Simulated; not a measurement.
# Optical response of a layer of ZnCl2 (model structure), part 2 of 2

Wanted: the polarisability per area and the absorbance of a ZnCl2 (model structure) sheet. The structure is a model built here, which may or may not match a known phase.

DFT, PBE, plane-wave PAW, default files, scalar-relativistic, independent-particle optical response without local fields.

So far. Step 3 (Ground state and bands): There is a gap, 4.47 eV on the path, so no carriers' term is needed. The cell is left with forces up to 0.01 eV/Å after its relaxation.

## Step 4: Spectrum

With the density converged, the vertical transitions are summed over the zone.

This step: DFT, PBE, plane-wave PAW, default files, scalar-relativistic, independent-particle optical response without local fields.

input.yaml reads:

```yaml
crystal:
  lattice:
    - [3.605006651, 0.0, 0.0]
    - [1.8025033255, 3.1220273406, 0.0]
    - [0.0, 0.0, 17.73]
  atoms:
    - { symbol: Zn, position: [0.6666666667, 0.6666666667, 0.5] }
    - { symbol: Cl, position: [0.0, 0.0, 0.5769770589] }
    - { symbol: Cl, position: [0.3333333333, 0.3333333333, 0.4230229411] }
kpoints:
  mp_grid: { grid: [9, 9, 1] }
scf:
  occupations: { method: fixed }
hamiltonian:
  xc: pbe
  pseudopotentials: { kind: paw }
output:
  optics:
    e_range: [0, 20]
    de: 0.05
    sigma: 0.15
    nscf_kmesh: { grid: [15, 15, 1] }
    bands: { spectra_wanted_up_to: 20 }
```

Started as:

```
$ dft run input.yaml --threads 4 --pin off --max-ram 8192MiB --backend cpu --events-out ev --progress --plain --runs-dir out
```

Numbers of over 12 decimals in the logs are rounded to 6 here.

The log of the run:

```text
[...]
Crystal: 3 atoms, lattice volume = 199.550 Å³
Basis set: ecut = 420 eV, 3875 PW (Γ)
Bands: 17, of which v1, the nominal top of the filled ones, is band 13 counted from 1 (12 counted from 0)
Symmetry: 12 space group operations
[...]
k-points: 12 of 81
[...]
SCF iter   1: F=—  HF=-5481.286944 eV  |F-HF|=—  |Δ(HF+E_count)|=         —  Δρ=8.78e-4  dr2=8.84e-4  ethr=1.77e-3  ⟨swp⟩=5.9  Hψ=1145  notcnv=0  defer=19
[...]
SCF iter  10: F=-5481.287422 eV  HF=-5481.287422 eV  |F-HF|=9.09e-13  |Δ(HF+E_count)|=  1.36e-11  Δρ=2.32e-8  dr2=1.08e-12  ethr=1.00e-12  ⟨swp⟩=10.7  Hψ=1149  notcnv=0
SCF 1 converged in 10 iterations: F = -5481.287422 eV  dr2 = 1.08e-12
[...]
output.optics: what the bands over the 68 summed would add to eps1, eps2 and the energy-loss function is held between a lower and an upper bound (7 Lanczos steps). eps1, eps2 and their loss function (loss_summed_bands) are given on every row as the summed bands alone make them. Along an axis, on a row where the two bounds hold the loss function to about 1 % of the greater of itself and 0.5 % of |1/eps|, its cell (loss_completed) is given, with the completed eps1 and eps2 that it is formed of (a cell that is left empty reads nan in the table and null in the record). The two bounds hold it so along every axis on all 401 rows up to 20.000 eV. [rest of the remark cut]
SCF converged after 10 iterations
Free energy (F): -5481.287422 eV
[...]
Internal energy: -5481.287422 eV  (E = F + TS)
E sigma→0 (E₀):  -5481.287422 eV
Fermi energy:    -4.400291 eV
[...]
--- Band table (eV; the first three rows and the last of 12) ---
  k-point 0: bands = [... 9 lower, -4.8193, -4.8193, -4.4128, -4.4128, 0.0663, 2.1290, 3.2034, 3.2623]
  k-point 1: bands = [... 9 lower, -5.0113, -4.9840, -4.7083, -4.4003, 0.4328, 2.5915, 3.2737, 3.4273]
  k-point 2: bands = [... 9 lower, -5.3374, -5.3294, -4.8715, -4.4179, 0.8768, 2.9129, 3.7478, 3.9554]
  k-point 11: bands = [... 9 lower, -6.8029, -6.4472, -4.7807, -4.7807, 1.0142, 4.5640, 4.5640, 5.9055]
```

The job ended after 13 s (4 threads of Intel Xeon Platinum 8488C (Sapphire Rapids), shared host; peak memory 1.1 GiB).

Numbers from this step:

| Property | Result |
| --- | --- |
| static polarisability along x | 1.437 Å |
| onset (0.5 % absorbance, or the direct gap if higher) | 4.736 eV |
| strongest absorbance peak | 7.585 eV |
| peak absorbance | 18.85 % |
| least direct gap on the mesh | 4.479 eV |
| bands summed | 68 |
| spectra valid up to | 26.07 eV |
| program's estimate of the k-sum error in Im epsilon | 0.05 % |
| electrons in the f-sum | 14.35 |

The absorbance of the free sheet, E ∥ x or y has structure finer than the step of the table below, so its rows give means over 0.5 eV, whole bins alone (the curve runs from 0 to 20 eV). Peaks (eV: height): 6.35: 14.9, 7.60: 18.8, 9.25: 13.5, 10.25: 15.7, 11.25: 14.1, 12.65: 10.1.

Absorbance of the free sheet, E ∥ x or y against photon energy; means over each step:

```csv
photon energy (eV),"absorbance of the free sheet, E ∥ x or y (%)"
4.0,7.1e-5
4.5,0.131
5.0,2.31
5.5,3.53
6.0,5.57
6.5,12.0
7.0,8.79
7.5,16.1
8.0,11.5
8.5,6.83
9.0,9.58
9.5,10.9
10.0,12.7
10.5,13.0
11.0,11.2
11.5,12.0
12.0,7.97
12.5,9.23
13.0,7.81
13.5,8.03
14.0,5.51
14.5,6.36
15.0,6.28
15.5,4.09
16.0,4.13
16.5,3.92
17.0,4.45
17.5,3.71
18.0,3.06
18.5,3.29
19.0,3.40
19.5,3.06
```

The Im polarisability per area, E ∥ x or y has structure finer than the step of the table below, so its rows give means over 1 eV, whole bins alone (the curve runs from 0 to 20 eV). Peaks (eV: height): 6.3: 4.39, 7.6: 4.86, 9.2: 2.66, 10.2: 2.88, 11.2: 2.31.

Im polarisability per area, E ∥ x or y against photon energy; means over each step:

```
photon energy (eV)  Im polarisability per area, E ∥ x or y (Å)
                 3                                           0
                 4                                     0.00195
                 5                                       0.643
                 6                                        2.05
                 7                                        2.65
                 8                                        2.78
                 9                                        1.86
                10                                        2.22
                11                                        1.93
                12                                        1.29
                13                                        1.12
                14                                       0.743
                15                                       0.665
                16                                       0.418
                17                                       0.403
                18                                       0.288
                19                                       0.281
```

Re polarisability per area, E ∥ x or y against photon energy:

```csv
photon energy (eV),"Re polarisability per area, E ∥ x or y (Å)"
0.0,1.44
0.5,1.44
1.0,1.46
1.5,1.49
2.0,1.54
2.5,1.60
3.0,1.69
3.5,1.82
4.0,2.02
4.5,2.41
5.0,2.91
5.5,2.68
6.0,3.67
6.5,1.18
7.0,1.66
7.5,1.89
8.0,-1.40
8.5,0.225
9.0,0.887
9.5,-0.0961
10.0,0.624
10.5,-0.681
11.0,-0.263
11.5,-1.07
12.0,-1.02
12.5,-0.621
13.0,-0.867
13.5,-0.856
14.0,-0.835
14.5,-0.592
15.0,-0.891
15.5,-0.729
16.0,-0.587
16.5,-0.586
17.0,-0.528
17.5,-0.593
18.0,-0.472
18.5,-0.453
19.0,-0.461
19.5,-0.422
20.0,-0.409
```

## Step 5: Static response with local fields

A static field by perturbation theory: the induced potential is included, and the Born charges come with it.

This step: DFT, PBE, plane-wave PAW, default files, scalar-relativistic, static field response by perturbation theory with local fields.

input.yaml, the sections that differ from step 4:

```yaml
crystal:
  lattice:
    - [3.605006651, 0.0, 0.0]
    - [1.8025033255, 3.1220273406, 0.0]
    - [0.0, 0.0, 17.73]
  atoms:
    - { symbol: Zn, position: [0.6666666667, 0.6666666667, 0.5] }
    - { symbol: Cl, position: [0.0, 0.0, 0.5769770589] }
    - { symbol: Cl, position: [0.3333333333, 0.3333333333, 0.4230229411] }
  periodic: [true, true, false]
dielectric: {}
# kpoints, scf, hamiltonian: as in step 4
# output: removed
```

The log of the run:

```text
[...]
Warning: crystal.symmetry: narrowed to the stabiliser of the run's FFT grids — unitary ops 12 → 6. A dielectric: run reduces its k-points by its symmetry operations and, unless it solves one direction alone, fills in the field directions that it does not solve by them, which is exact only for operations that map its FFT grids onto themselves: under any other, a row that it fills in would bear another direction's share of the grids' error, or an atom's Born charges a like atom's. Excluded: 6 operations. The run can therefore solve more perturbations, solve them on more k-points, or both, and cost more. [rest of the remark cut]
[...]
Crystal: 3 atoms, lattice volume = 329.310 Å³
Basis set: ecut = 420 eV, 6361 PW (Γ), exchange–correlation on 50×50×400 points (8 copies of the dense FFT grid, shifted against one another)
Bands: 17, of which v1, the nominal top of the filled ones, is band 13 counted from 1 (12 counted from 0)
Symmetry: 12 space group operations
k-points: 25 of 81 (irreducible under 2 space group operations, time reversal used)
[...]
SCF iter   1: F=—  HF=-5481.286408 eV  |F-HF|=—  |Δ(HF+E_count)|=         —  Δρ=6.23e-4  dr2=7.78e-4  ethr=1.77e-3  ⟨swp⟩=7.0  Hψ=2735  notcnv=0  defer=48
[...]
SCF iter   9: F=-5481.287375 eV  HF=-5481.287375 eV  |F-HF|=4.27e-11  |Δ(HF+E_count)|=   2.04e-9  Δρ=5.19e-8  dr2=7.53e-12  ethr=1.00e-12  ⟨swp⟩=19.2  Hψ=2994  notcnv=0
SCF 1 converged in 9 iterations: F = -5481.287375 eV  dr2 = 7.53e-12
[...]
DFPT response loops at Γ: preconditioner auto → none (the input reference at scf.mixing.eps_inf says where Resta's filter doesn't serve); β = 0.50; Broyden in place of MSR1
SCF converged after 9 iterations
Free energy (F): -5481.287375 eV
[...]
Internal energy: -5481.287375 eV  (E = F + TS)
E sigma→0 (E₀):  -5481.287375 eV
Fermi energy:    -7.893469 eV
[...]
--- Band table (eV; the first three rows and the last of 25) ---
  k-point 0: bands = [... 9 lower, -8.3124, -8.3124, -7.9059, -7.9059, -3.4269, -1.3647 (-1.3647°), -0.3017, -0.2141]
  k-point 1: bands = [... 9 lower, -8.5045, -8.4772, -8.2015, -7.8935, -3.0604, -0.9029 (-0.9029°), -0.1706, -0.1288]
  k-point 2: bands = [... 9 lower, -8.8306, -8.8226, -8.3647, -7.9110, -2.6164, -0.5798 (-0.5798°), 0.2498, 0.4532]
  k-point 24: bands = [... 9 lower, -10.0939, -9.5353, -8.3913, -8.1270, -2.5869, 0.7046, 1.1279, 2.0519]
  ° read free of the cell's end (the report's vacuum.weakly_bound_levels)
--- Dielectric response (ions clamped): 2 representative field directions + reference, on 25 of 81 k-points (Σ response iterations 15) ---
  ε∞ (high-frequency dielectric tensor):
        1.556635     0.000000     0.000000
       -0.000000     1.556635     0.000000
        0.000000    -0.000000     1.135463
  α∞ (the layer's polarisability for a field applied outside it; Å, Gaussian; ε∞ is over the cell's 29.259 Å):
        1.296054     0.000000     0.000000
       -0.000000     1.296054     0.000000
        0.000000    -0.000000     0.315408
  Born effective charges Z* (e; rows j = field, columns β = displacement):
    site 0:
         2.68599    0.00000    0.00000
        -0.00000    2.68599   -0.00000
         0.00000   -0.00000    0.48454
    site 1:
        -1.34299   -0.00000   -0.00000
         0.00000   -1.34299    0.00000
        -0.00000    0.00000   -0.24227
    site 2:
        -1.34299    0.00000   -0.00000
         0.00000   -1.34299    0.00000
        -0.00000    0.00000   -0.24227
  Z* charge neutrality: 1.820e-5 e pre-enforcement
  k-mesh period / interband length: 32.4 Å / 1.46 Å = 22.19 at k = (0.0000, 0.0000, 0.0000), direct gap 4.479 eV — 14 or more, which is no proof of convergence; an axis of the mesh has one division: compare the results on two meshes, or along an axis of vacuum in a longer cell
```

It took 14 s on 4 threads; peak memory 1 GiB.

This step gave:

* static polarisability along x: 1.296 Å

Polarisability per area with local fields (Å):

```
1.30 0.00 0.00
0.00 1.30 0.00
0.00 0.00 0.32
```

Diagonal elements. Born, by row:

```csv
atom,Z*xx (e),Z*yy (e),Z*zz (e)
Zn1,2.686,2.686,0.485
Cl2,-1.343,-1.343,-0.242
Cl3,-1.343,-1.343,-0.242
```

The principal values of the polarisability per area with local fields are 0.32, 1.30 and 1.30 Å.

## Step 6: What came out

| Property | Result |
| --- | --- |
| gap on the path | 4.47 eV |
| least direct gap on the path | 4.48 eV |
| static polarisability along x | 1.44 Å |
| onset (0.5 % absorbance, or the direct gap if higher) | 4.74 eV |
| strongest absorbance peak | 7.58 eV |
| peak absorbance | 18.9 % |
| static polarisability along x (static response with local fields) | 1.30 Å |

At this level (PBE, independent particles) the ZnCl2 sheet has a static in-plane polarisability of 1.44 Å (1.30 Å with local fields) and absorbs 0.0 % of green light at normal incidence. The gap on the path, 4.47 eV, is indirect by a hair: the least direct gap lies 13 meV higher. In the base run the highest peak of the absorbance is 18.9 % of normally incident light, at 7.58 eV (E ∥ x, up to 20 eV). With local fields and the functional's kernel the static response is 1.30 against 1.44 for independent particles (-10 %). In the base spectrum excitons and phonon-assisted transitions are missing, and so are local fields; PBE gaps are as a rule too small, which pulls the onset down and the polarisability up. In the base run ε includes the program's bounded estimate of what the bands above those summed add. In the base run the cell is 17.7 Å high, and the in-plane polarisability is (ε − 1) times that height over 4π; a run in another cell uses its own height.

[Logs are printed without paths, hosts, clocks, repeated set-up lines and the standing remarks that a program may print on its own settings, such as how far it seeks lower states.]

[Hosts, paths, dates, database ids (printed as entryN), source tags and the programs' standing remarks are cut or masked in the printed files.]
